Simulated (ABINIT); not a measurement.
# Ag3SI (R3): bands and cutoff in G0W0 with ABINIT, part 2 of 2

Wanted: a converged G0W0 gap of Ag3SI (R3), or an estimate of the limit.

ABINIT 10.8.3; LDA and many-body steps on it, plane waves. Known limits of the many-body steps: not at the basis limit; mesh may overstate the screening; d shell near the gap, gap tends to lie low; no spin-orbit coupling; coarse k mesh.

So far. Step 3 (Screening, 2×2×2 mesh, 78 bands, screening to 76.2 eV): Local fields lower ε∞ by 7 %. On a Γ-centred mesh this coarse the value itself is usually too large, while a short band sum pulls it down. Step 4 (78 bands, 76.2 eV): The gap on the mesh goes from 0.52 eV to 1.22 eV, a correction of +0.70 eV.

## (6) 175 bands, 141.5 eV

This step: G0W0 on LDA, plane waves, norm-conserving pseudopotentials.

Input file run.abi:

```
acell 3*1.0 Angstrom
rprim 
  3.441686693909 1.987058739195 2.810125418200
  -3.441686693909 1.987058739195 2.810125418200
  0.000000000000 -3.974117478390 2.810125418200
ntypat 3
znucl 47 16 53
natom 5
typat 1 1 1 2 3
xred 
  0.530000000000 0.889500000000 0.017500000000
  0.017500000000 0.530000000000 0.889500000000
  0.889500000000 0.017500000000 0.530000000000
  0.031900000000 0.031900000000 0.031900000000
  0.500000000000 0.500000000000 0.500000000000
pp_dirpath "pseudos"
pseudos "Ag.upf, S.upf, I.upf"
ecut 39
ngkpt 2 2 2
nshiftk 1
shiftk 0 0 0
kptopt 1
chksymbreak 0
istwfk *1
occopt 1
irdwfk 1
optdriver 4
nband 175
gwcalctyp 0
ecutsigx 39
symsigma 1
nkptgw 2
kptgw 
  0.5000000000 0.5000000000 0.0000000000
  0.0000000000 0.0000000000 0.0000000000
bdgw 
  34 37
  34 38
ecuteps 5.2
irdscr 1
ppmodel 1
indata_prefix "in"
outdata_prefix "out"
tmpdata_prefix "tmp"
```

Command:

```console
$ OMP_NUM_THREADS=1 mpirun -n 4 abinit run.abi > log
```

Numbers of over 12 decimals in the logs are rounded to 6 here.

The program printed:

```text
.Version 10.8.3 of ABINIT. v10.8.2 released Aug 2026.

 Symmetries : space group R3 (#146); Bravais hR (rhombohedral)
[... echo of the input left out ...]
== DATASET  1 ==================================================================
-   mpi_nproc: 4, omp_nthreads: 1 (-1 if OMP is not activated)

--- !DatasetInfo
iteration_state: {dtset: 1, }
dimensions: {natom: 5, nkpt: 4, mband: 175, nsppol: 1, nspinor: 1, nspden: 1, mpw: 9104, }
cutoff_energies: {ecut:  39.0, pawecutdg:  -1.0, }
electrons: {nelect:   7.00000000E+01, charge:   0.00000000E+00, occopt:   1.00000000E+00, tsmear:   1.00000000E-02, }

 SIGMA: Calculation of the GW corrections

 Based on a program developped by R.W. Godby, V. Olevano, G. Onida, and L. Reining.
 Incorporated in ABINIT by V. Olevano, G.-M. Rignanese, and M. Torrent.
.Using double precision arithmetic ; gwpc =  8

[... cell and pseudopotentials left out ...]
--------------------------------------------------------------------------------

 ==== K-mesh for the wavefunctions ====
 Number of points in the irreducible wedge :     4
[... list of points left out ...]
 Together with  3 symmetry operations and time-reversal symmetry
 yields     8 points in the full Brillouin Zone.

 ==== Q-mesh for screening function ====
 Number of points in the irreducible wedge :     4
[... list of points left out ...]
 Together with  3 symmetry operations and time-reversal symmetry
 yields     8 points in the full Brillouin Zone.

 vcoul_init : cutoff-mode = AUXILIARY_FUNCTION
 q-points for optical limit:   1
     1)      0.000010    0.000020    0.000030
 setmesh: FFT mesh size selected  =    54x   54x   54
          total number of points  =       157464

 Number of electrons calculated from density =   70.0000; Expected =   70.0000
[...]
number of omega for Sigma on real axis              0
 max omega for Sigma on real axis  [eV]           0.00
 zcut for avoiding poles [eV]                     0.10

 EPSILON^-1 parameters (SCR file):
 dimension of the eps^-1 matrix on file            461
 dimension of the eps^-1 matrix used               461
 number of plane-waves for wavefunctions          9045
 number of bands                                   175
 number of q-points in IBZ                           4
 number of frequencies                               2
 number of real frequencies                          1
 number of imag frequencies                          1

 matrix elements of self-energy operator (all in [eV])

 Perturbative Calculation

--- !SelfEnergy_ee
iteration_state: {dtset: 1, }
kpoint     : [   0.500,    0.500,    0.000, ]
spin       : 1
KS_gap     :    1.735
QP_gap     :    2.460
Delta_QP_KS:    0.725
data: !SigmaeeData |
     Band     E0 <VxcDFT>   SigX SigC(E0)      Z dSigC/dE  Sig(E)    E-E0       E
       34   5.124 -17.014 -20.202   3.054   0.787  -0.271 -17.120  -0.105   5.019
       35   5.429 -16.609 -19.545   2.820   0.789  -0.267 -16.701  -0.091   5.338
       36   7.164 -13.054  -8.591  -3.677   0.806  -0.241 -12.420   0.634   7.798
[...]
--- !SelfEnergy_ee
iteration_state: {dtset: 1, }
kpoint     : [   0.000,    0.000,    0.000, ]
spin       : 1
KS_gap     :    0.909
QP_gap     :    1.607
Delta_QP_KS:    0.698
data: !SigmaeeData |
     Band     E0 <VxcDFT>   SigX SigC(E0)      Z dSigC/dE  Sig(E)    E-E0       E
[...]
37   7.617 -12.824  -8.326  -3.688   0.811  -0.233 -12.167   0.657   8.273
       38   7.617 -12.824  -8.326  -3.688   0.811  -0.233 -12.167   0.657   8.273

== END DATASET(S) ==============================================================
================================================================================

 -outvars: echo values of variables after computation  --------
           etotal      0.0000000000E+00
            nband         175
             nkpt           4
          spgroup         146
 [... the other variables as echoed above ...]

 Calculation completed.
```

The job ended after 24 s (4 MPI ranks of Arm Neoverse V2, shared host; peak memory 1.2 GiB; 94 s of CPU time).

Numbers from this step:

| Item | Value |
| --- | --- |
| G0W0 gap on the points computed | 1.166 eV |
| starting gap on the mesh | 0.5200 eV |
| k of the valence top | 0.5, 0.5, 0 |
| k of the conduction bottom | 0, 0, 0 |
| Z at the valence top | 0.789 |
| Z at the conduction bottom | 0.796 |
| least direct G0W0 gap on the computed points | 1.607 eV |

Against G0W0 in ABINIT (2×2×2 mesh, 78 bands, screening to 76.2 eV, Godby-Needs plasmon pole), the gap moves by −0.055 eV.

## (7) Screening, 2×2×2 mesh, 379 bands, screening to 217.7 eV

This step: RPA screening on LDA, plane waves, norm-conserving pseudopotentials.

run.abi: that of step 6 with these lines changed.

```diff
@@ -26,17 +26,8 @@
 irdwfk 1
-optdriver 4
-nband 175
-gwcalctyp 0
-ecutsigx 39
-symsigma 1
-nkptgw 2
-kptgw 
-  0.5000000000 0.5000000000 0.0000000000
-  0.0000000000 0.0000000000 0.0000000000
-bdgw 
-  34 37
-  34 38
-ecuteps 5.2
-irdscr 1
-ppmodel 1
+optdriver 3
+nband 379
+ecuteps 8
+inclvkb 2
+awtr 1
+symchi 1
 indata_prefix "in"
```

The program printed:

```text
.Version 10.8.3 of ABINIT. v10.8.2 released Aug 2026.

 Symmetries : space group R3 (#146); Bravais hR (rhombohedral)
[... echo of the input left out ...]
== DATASET  1 ==================================================================
-   mpi_nproc: 4, omp_nthreads: 1 (-1 if OMP is not activated)

--- !DatasetInfo
iteration_state: {dtset: 1, }
dimensions: {natom: 5, nkpt: 4, mband: 379, nsppol: 1, nspinor: 1, nspden: 1, mpw: 9104, }
cutoff_energies: {ecut:  39.0, pawecutdg:  -1.0, }
[...]
--------------------------------------------------------------------------------
[... chi0 elements left out ...]
 For q-point:  0.000010 0.000020 0.000030
  dielectric constant =  27.2996
  dielectric constant without local fields =  29.6023

  Average fulfillment of the sum rule on Im[epsilon] for q-point    1 :     79.07  [%]
[... wings left out ...]
  q-point number  2        q = ( 0.500000, 0.000000, 0.000000) [r.l.u.]
--------------------------------------------------------------------------------
[... chi0 elements left out ...]
  Average fulfillment of the sum rule on Im[epsilon] for q-point    2 :     83.51  [%]

 [... 2 further q-points ...]
```

Elapsed: 3.5 min, on 4 MPI ranks; peak memory 2.7 GiB.

This step gave:

- ε∞ with local fields, on this mesh, along the program's q direction: 27.30
- the same without local fields: 29.60
- plasma frequency: 28.93 eV
- plane waves in the screening matrix: 847

## (8) 379 bands, 217.7 eV

This step: G0W0 on LDA, plane waves, norm-conserving pseudopotentials.

run.abi: that of step 7 with these lines changed.

```diff
@@ -26,8 +26,17 @@
 irdwfk 1
-optdriver 3
+optdriver 4
 nband 379
+gwcalctyp 0
+ecutsigx 39
+symsigma 1
+nkptgw 2
+kptgw 
+  0.5000000000 0.5000000000 0.0000000000
+  0.0000000000 0.0000000000 0.0000000000
+bdgw 
+  34 37
+  34 38
 ecuteps 8
-inclvkb 2
-awtr 1
-symchi 1
+irdscr 1
+ppmodel 1
 indata_prefix "in"
```

The program printed:

```text
.Version 10.8.3 of ABINIT. v10.8.2 released Aug 2026.

 Symmetries : space group R3 (#146); Bravais hR (rhombohedral)
[... echo of the input left out ...]
== DATASET  1 ==================================================================
-   mpi_nproc: 4, omp_nthreads: 1 (-1 if OMP is not activated)

--- !DatasetInfo
iteration_state: {dtset: 1, }
dimensions: {natom: 5, nkpt: 4, mband: 379, nsppol: 1, nspinor: 1, nspden: 1, mpw: 9104, }
cutoff_energies: {ecut:  39.0, pawecutdg:  -1.0, }
[...]
Band     E0 <VxcDFT>   SigX SigC(E0)      Z dSigC/dE  Sig(E)    E-E0       E
[...]
37   7.617 -12.824  -8.326  -3.949   0.810  -0.235 -12.379   0.445   8.061
       38   7.617 -12.824  -8.326  -3.949   0.810  -0.235 -12.379   0.445   8.061

== END DATASET(S) ==============================================================
================================================================================

 -outvars: echo values of variables after computation  --------
           etotal      0.0000000000E+00
            nband         379
             nkpt           4
          spgroup         146
 [... the other variables as echoed above ...]

 Calculation completed.
```

Elapsed: 2.5 min, on 4 MPI ranks; peak memory 2.8 GiB.

Numbers from this step:

| Quantity | Value |
| --- | --- |
| G0W0 gap on the points computed | 1.177 eV |
| starting gap on the mesh | 0.5200 eV |
| k of the valence top | 0.5, 0.5, 0 |
| k of the conduction bottom | 0, 0, 0 |
| least direct G0W0 gap on the computed points | 1.622 eV |

Against G0W0 in ABINIT (2×2×2 mesh, 175 bands, screening to 141.5 eV, Godby-Needs plasmon pole), the gap moves by +0.011 eV.

## (9) The runs together

Times are wall times on 4 MPI ranks of Arm Neoverse V2, shared host, good to a factor of about two. A run's time includes the screening step that it read.

| run | mesh | bands | screening cutoff (eV) | DFT gap (eV) | gap on the mesh (eV) | direct (eV) | ε∞ used | time |
| --- | --- | --- | --- | --- | --- | --- | --- | --- |
| 78 bands, 76.2 eV | 2×2×2 | 78 | 76.2 | 0.520 | 1.221 | 1.677 | 27.25 | 24 s |
| 175 bands, 141.5 eV | 2×2×2 | 175 | 141.5 | 0.520 | 1.166 | 1.607 | 27.31 | 86 s |
| 379 bands, 217.7 eV | 2×2×2 | 379 | 217.7 | 0.520 | 1.177 | 1.622 | 27.30 | 6 min |

## (10) Outcome

```json
{"78 bands, 76.2 eV": "1.221 eV", "175 bands, 141.5 eV": "1.166 eV", "379 bands, 217.7 eV": "1.177 eV", "known limits": "not at the basis limit; mesh may overstate the screening; d shell near the gap, gap tends to lie low; no spin-orbit coupling; coarse k mesh"}
```

**Reading.** From the first rung to the last the gap moves by −0.04 eV for 15 times the time. The gap turns back along the series, so no limit is drawn from it. In the G0W0 runs levels were corrected at 2 k points alone, so a gap called «on the mesh» is the least over those, and an edge elsewhere would be missed. The 2×2×2 mesh is coarse for this cell, which bears on the long-range parts of exchange and screening. The RPA ε∞ on this mesh reaches over 25; with a narrow direct gap a coarse mesh can overstate it, and the correction is then too small. A d shell, filled or nearly so, lies near the gap. One-shot GW converges very slowly in bands there, not always from below, and on a semilocal start the gap tends to come out low; starts rich in exact exchange can overshoot instead. The many-body steps are scalar-relativistic: spin-orbit coupling is not in them.

[Paths, hosts, dates, memory and timing lines, banners, echoed tables and standing remarks are left out of the program output.]

[Logs are printed without paths, hosts, clocks, repeated set-up lines and the standing remarks that a program may print on its own settings, such as how far it seeks lower states.]

[Runs of the session that timed out or met a known fault of the program may be left out.]

[Hosts, paths, dates, database ids (printed as entryN), source tags and the programs' standing remarks are cut or masked in the printed files.]

[G0W0 gaps are taken among the corrected bands and points alone; a level outside them can change the order at an edge.]

[Where the unnamed code stands beside ABINIT at settings called matched, ABINIT's density can come from a denser mesh and the files from another edition; pairs whose starting gaps differed by over 0.03 eV were left out, so agreement reads better than it is.]
